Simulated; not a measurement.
# Polarisability and absorbance of two-dimensional CuS2 (model structure), part 2 of 2

Aim: how much light one layer of CuS2 (model structure) absorbs, and at which energies. The structure is a model built here, which may or may not match a known phase.

DFT, PBE, plane-wave PAW, default files, scalar-relativistic, independent-particle optical response without local fields.

So far: The starting structure; Relaxation.

## (3) Ground state and bands

The self-consistent density comes first; it also tells whether there is a gap, which decides the occupations and the need for a Drude term.

This step: DFT, PBE, plane-wave PAW, default files, scalar-relativistic, ground state.

The cell differs from the one that the last finished run ended in (c 34.276 → 19.760 Å).

The input, input.yaml:

```yaml
crystal:
  lattice:
    - [3.4006791775, 0.0, 0.0]
    - [0.0, 5.1281390153, 0.0]
    - [0.0, 0.0, 19.76]
  atoms:
    - { symbol: Cu, position: [0.0, 0.0, 0.5476612793] }
    - { symbol: Cu, position: [0.5, 0.5, 0.4523387207] }
    - { symbol: S, position: [0.0, 0.5, 0.5269020109] }
    - { symbol: S, position: [0.0, 0.5, 0.3796115027] }
    - { symbol: S, position: [0.5, 0.0, 0.4730979891] }
    - { symbol: S, position: [0.5, 0.0, 0.6203884973] }
kpoints:
  mp_grid: { grid: [8, 5, 1] }
  band_path:
    path:
      - [0.0, 0.0, 0.0]
      - [0.5, 0.0, 0.0]
      - [0.5, 0.5, 0.0]
      - [0.0, 0.5, 0.0]
      - [0.0, 0.0, 0.0]
      - [0.5, 0.5, 0.0]
    npoints: 12
scf:
  occupations: { method: fermi_dirac, width: 0.05 }
  n_extra_bands: 10
hamiltonian:
  xc: pbe
  pseudopotentials: { kind: paw }
output:
  forces: true
  stress: true
  populations: true
  write_bands: true
```

Launch:

```bash
$ dft run input.yaml --threads 4 --pin off --max-ram 8192MiB --backend cpu --events-out ev --progress --plain --runs-dir out
```

Numbers of over 12 decimals in the logs are rounded to 6 here.

The log of the run:

```text
[...]
Crystal: 6 atoms, lattice volume = 344.598 Å³
Basis set: ecut = 420 eV, 6761 PW (Γ), exchange–correlation on 48×72×270 points (8 copies of the dense FFT grid, shifted against one another)
Bands: 41, of which v1, the nominal top of the filled ones, is band 31 counted from 1 (30 counted from 0)
Symmetry: 8 space group operations
[...]
k-points: 15 of 40
[...]
SCF iter   1: F=—  HF=-16856.797588 eV  |F-HF|=—  |Δ(HF+E_count)|=         —  Δρ=3.34e-3  dr2=9.37e-2  ethr=1.77e-3  ⟨swp⟩=11.1  Hψ=3325  notcnv=0  defer=16
[...]
SCF iter   8: F=-16856.793884 eV  HF=-16856.793884 eV  |F-HF|=4.91e-8  |Δ(HF+E_count)|=   5.36e-7  Δρ=2.00e-6  dr2=1.10e-8  ethr=1.61e-10  ⟨swp⟩=18.1  Hψ=3294  notcnv=0
SCF 1 converged in 8 iterations: F = -16856.793884 eV  dr2 = 1.10e-8
[...]
NSCF: frozen V_eff on 61 k-points
SCF converged after 8 iterations
Free energy (F): -16856.793884 eV
[...]
Internal energy: -16856.751734 eV  (E = F + TS)
E sigma→0 (E₀):  -16856.772809 eV
Entropy (-TS):   -0.042150 eV (-7.025 meV/atom)
Fermi energy:    -1.957979 eV
[...]
--- Forces (eV/Å), atoms counted from 1 ---
  atom   1  Cu     0.00000000     0.00000000     0.00182434
  atom   2  Cu     0.00000000    -0.00000000    -0.00182434
  atom   3  S      0.00000000    -0.00000000    -0.00100255
  atom   4  S      0.00000000     0.00000000     0.00166424
  atom   5  S      0.00000000     0.00000000     0.00100255
  atom   6  S      0.00000000    -0.00000000    -0.00166424
  max |Σ_I F_I| component: 2.17e-19 eV/Å
--- Stress (GPa, compression-positive) ---
       -0.004274      -0.000000       0.000000
       -0.000000       0.016307       0.000000
        0.000000       0.000000      -0.002405
  P = ⅓ Tr σ = 0.0032 GPa (0.032 kbar)
--- Band table (eV; the first three rows and the last of 15) ---
  k-point 0: bands = [... 27 lower, -2.9695, -2.6356, -2.2089, -2.1080, -1.9663, -0.6895, -0.4402, 2.5197, ... 6 higher]
  k-point 1: bands = [... 27 lower, -2.7679, -2.6675, -2.3816, -1.8944, -1.8791, -0.6618, -0.4587, 2.7786, ... 6 higher]
  k-point 2: bands = [... 27 lower, -3.1134, -2.4192, -2.3931, -1.7152, -1.5975, -0.5915, -0.5131, 3.4758, ... 6 higher]
  k-point 14: bands = [... 27 lower, -4.8164, -2.4123, -2.4123, -1.7100, -1.7100, -0.8949, -0.8949, 3.4618, ... 6 higher]
--- Löwdin populations: 6 sites ---
  site symbol       q [e]
     0     Cu     18.1120
     1     Cu     18.1120
     2      S      6.2954
     3      S      6.3531
     4      S      6.2954
     5      S      6.3531
  spilling = 0.007727 (of n_electrons = 62.000000)
```

Elapsed: 9.5 s, on 4 threads of Intel Xeon Platinum 8259CL at 2.50GHz (Skylake/Cascade Lake), shared host; peak memory 0.96 GiB.

Numbers from this step:

```
free energy         : -16856.7939 eV
Fermi energy        : -1.958 eV
electrons           : 62
symmetry operations : 8
gap on the path     : 0 eV
```

There are states at the Fermi level within the smearing, so the occupations stay smeared and the carriers get a Drude term.

The electronic bands at the labelled points (eV, zero at the Fermi level; # counts the bands kept):

```tsv
point	#18	#19	#20	#21	#22	#23	#24	#25
Γ	-1.01	-0.68	-0.25	-0.15	-0.01	1.27	1.52	4.48
halfway	-1.63	-1.34	-0.85	-0.17	-0.14	0.47	0.60	5.74
X	-2.14	-2.11	-2.11	-0.23	-0.23	1.08	1.08	4.96
halfway	-2.73	-0.74	-0.74	-0.26	-0.26	1.08	1.08	5.21
S	-2.91	-0.46	-0.46	0.46	0.46	1.05	1.05	5.50
halfway	-1.35	-0.80	-0.80	0.26	0.26	0.75	0.75	6.04
Y	-1.37	-0.43	-0.43	0.33	0.33	1.41	1.41	5.65
halfway	-0.88	-0.61	-0.45	0.11	0.16	1.31	1.49	4.88
Γ	-1.01	-0.68	-0.25	-0.15	-0.01	1.27	1.52	4.48
halfway	-1.42	-0.98	-0.78	-0.25	0.27	0.62	0.70	6.09
S	-2.91	-0.46	-0.46	0.46	0.46	1.05	1.05	5.50
```

## (4) Spectrum

With the density converged, the vertical transitions are summed over the zone.

This step: DFT, PBE, plane-wave PAW, default files, scalar-relativistic, independent-particle optical response without local fields.

input.yaml, the sections that differ from step 3:

```yaml
kpoints:
  mp_grid: { grid: [10, 7, 1] }
scf:
  occupations: { method: fermi_dirac, width: 0.1 }
output:
  optics:
    e_range: [0, 10]
    de: 0.05
    sigma: 0.1
    drude_damping: 0.05
    nscf_kmesh: { grid: [14, 10, 1] }
    bands: { spectra_wanted_up_to: 10 }
# crystal, hamiltonian: as in step 3
```

The log of the run:

```text
[...]
Crystal: 6 atoms, lattice volume = 344.598 Å³
Basis set: ecut = 420 eV, 6761 PW (Γ)
Bands: 38, of which v1, the nominal top of the filled ones, is band 31 counted from 1 (30 counted from 0)
Symmetry: 8 space group operations
[...]
k-points: 24 of 70
[...]
SCF iter   1: F=—  HF=-16856.863559 eV  |F-HF|=—  |Δ(HF+E_count)|=         —  Δρ=2.85e-3  dr2=6.12e-2  ethr=1.77e-3  ⟨swp⟩=10.6  Hψ=4854  notcnv=0
[...]
SCF iter  11: F=-16856.862385 eV  HF=-16856.862385 eV  |F-HF|=4.00e-11  |Δ(HF+E_count)|=  6.51e-10  Δρ=4.77e-8  dr2=6.67e-12  ethr=1.00e-12  ⟨swp⟩=4.4  Hψ=3483  notcnv=0
SCF 1 converged in 11 iterations: F = -16856.862385 eV  dr2 = 6.67e-12
[...]
WARN: output.optics: on 3 of the rows wanted, those up to 10.000 eV, the energy-loss function is not bounded in the bands left out, and is left empty along some axis. In full: what the bands over the 76 summed would add to eps1, eps2 and the energy-loss function is held between a lower and an upper bound (10 Lanczos steps). eps1, eps2 and their loss function (loss_summed_bands) are given on every row as the summed ba [...]
SCF converged after 11 iterations
Free energy (F): -16856.862385 eV
[...]
Internal energy: -16856.704435 eV  (E = F + TS)
E sigma→0 (E₀):  -16856.783410 eV
Entropy (-TS):   -0.157950 eV (-26.325 meV/atom)
Fermi energy:    -1.928198 eV
[...]
--- Band table (eV; the first three rows and the last of 24) ---
  k-point 0: bands = [... 27 lower, -2.9605, -2.6180, -2.1994, -2.1088, -1.9482, -0.6729, -0.4282, 2.5371, ... 3 higher]
  k-point 1: bands = [... 27 lower, -2.8118, -2.6866, -2.3335, -1.9543, -1.9184, -0.6590, -0.4375, 2.6697, ... 3 higher]
  k-point 2: bands = [... 27 lower, -2.8785, -2.5085, -2.4039, -1.8062, -1.7081, -0.6200, -0.4653, 3.0579, ... 3 higher]
  k-point 23: bands = [... 27 lower, -4.8290, -2.4144, -2.4144, -1.5947, -1.5947, -0.8882, -0.8882, 3.5105, ... 3 higher]
```

Wall time 1.7 min (4 threads); peak memory 2.1 GiB; 6.3 min of CPU time.

This step gave:

* strongest absorbance peak: 1.513 eV
* peak absorbance: 24.56 %
* bands summed: 76
* spectra valid up to: 14.85 eV
* program's estimate of the k-sum error in Im epsilon: 0.08 %
* electrons in the f-sum: 26.81

The absorbance of the free sheet has structure finer than the step of the table below, so its rows give means over 0.25 eV, whole bins alone (the curve runs from 0.3 to 10 eV). Peaks (eV: height): E ∥ x 1.500: 24.5, 7.100: 17.1, 8.250: 22.1; E ∥ y 0.850: 15.6, 6.000: 7.65, 8.200: 10.2, 9.550: 13.9.

The absorbance of the free sheet by photon energy; means over each step:

```tsv
photon energy (eV)	E ∥ x (%)	E ∥ y (%)
0.50	2.93	5.55
0.75	9.83	12.4
1.00	15.1	15.0
1.25	16.5	11.7
1.50	22.6	6.44
1.75	17.1	3.80
2.00	8.82	3.60
2.25	7.15	2.99
2.50	4.78	2.13
2.75	3.48	1.50
3.00	2.87	1.53
3.25	2.71	1.24
3.50	2.87	1.50
3.75	2.89	1.54
4.00	2.50	1.77
4.25	1.59	2.12
4.50	1.09	1.67
4.75	0.937	1.20
5.00	2.07	0.941
5.25	3.33	3.11
5.50	3.06	4.38
5.75	3.79	5.33
6.00	4.08	7.49
6.25	3.37	7.27
6.50	4.78	6.53
6.75	11.8	7.07
7.00	15.4	6.12
7.25	14.4	6.31
7.50	15.3	7.73
7.75	14.3	9.26
8.00	14.5	8.82
8.25	20.7	9.77
8.50	18.5	8.19
8.75	14.1	7.11
9.00	13.0	8.82
9.25	13.6	10.1
9.50	10.9	12.7
9.75	9.06	12.4
```

The Im polarisability per area has structure finer than the step of the table below, so its rows give means over 0.25 eV, whole bins alone (the curve runs from 0.3 to 10 eV). Peaks (eV: height): E ∥ x 0.850: 33.0, 1.500: 34.9, 8.250: 5.52; E ∥ y 0.850: 34.4.

The Im polarisability per area by photon energy; means over each step:

```tsv
photon energy (eV)	E ∥ x (Å)	E ∥ y (Å)
0.50	9.51	18.2
0.75	22.6	29.6
1.00	28.5	28.3
1.25	25.2	17.2
1.50	31.4	7.34
1.75	19.2	3.57
2.00	7.81	2.94
2.25	5.42	2.17
2.50	3.18	1.37
2.75	2.07	0.871
3.00	1.55	0.813
3.25	1.35	0.604
3.50	1.33	0.684
3.75	1.25	0.657
4.00	1.01	0.709
4.25	0.600	0.800
4.50	0.387	0.594
4.75	0.312	0.401
5.00	0.664	0.298
5.25	1.03	0.959
5.50	0.903	1.31
5.75	1.08	1.54
6.00	1.11	2.12
6.25	0.880	1.97
6.50	1.23	1.69
6.75	3.15	1.77
7.00	4.12	1.47
7.25	3.69	1.46
7.50	3.82	1.76
7.75	3.40	2.07
8.00	3.35	1.90
8.25	5.07	2.07
8.50	4.27	1.65
8.75	2.99	1.38
9.00	2.62	1.69
9.25	2.69	1.91
9.50	2.03	2.42
9.75	1.61	2.30
```

Table of Re polarisability per area by photon energy:

```tsv
photon energy (eV)	E ∥ x (Å)	E ∥ y (Å)
0.5	16.3	-13.4
1.0	8.28	-11.8
1.5	-2.43	-13.2
2.0	-12.9	-6.02
2.5	-6.65	-3.83
3.0	-3.46	-1.99
3.5	-1.90	-0.936
4.0	-1.34	-0.234
4.5	-0.425	-0.0175
5.0	0.869	0.873
5.5	0.857	1.10
6.0	1.32	0.935
6.5	3.17	0.453
7.0	2.35	0.196
7.5	0.904	0.991
8.0	1.16	0.499
8.5	-1.51	0.0565
9.0	-1.49	0.818
9.5	-1.80	0.707
10.0	-1.39	-0.0261
```

## (5) Outcome

```json
{
  "gap on the path": "0 eV",
  "strongest absorbance peak": "1.51 eV",
  "peak absorbance": "24.6 %"
}
```

**Reading.** At this level (PBE, independent particles) the CuS2 sheet is metallic or nearly so and absorbs 7.7 % of green light at normal incidence (E ∥ x). In the base run the highest peak of the absorbance, the carriers’ rise at the lowest energies apart, is 24.6 % of normally incident light, at 1.51 eV (E ∥ x, up to 10 eV). The carriers' damping of 0.05 eV is typed, not computed; it shapes the response at the lowest energies. The run has no spin polarisation; magnetic order or correlation, untested here, could change the spectrum. In the base run the cell is 19.8 Å high, and the in-plane polarisability is (ε − 1) times that height over 4π; a run in another cell uses its own height. The Fermi-Dirac width of 0.1 eV acts as an electron temperature of 1200 K in the carriers' term.

[Logs are printed without paths, hosts, clocks, repeated set-up lines and the standing remarks that a program may print on its own settings, such as how far it seeks lower states.]

[Hosts, paths, dates, database ids (printed as entryN), source tags and the programs' standing remarks are cut or masked in the printed files.]
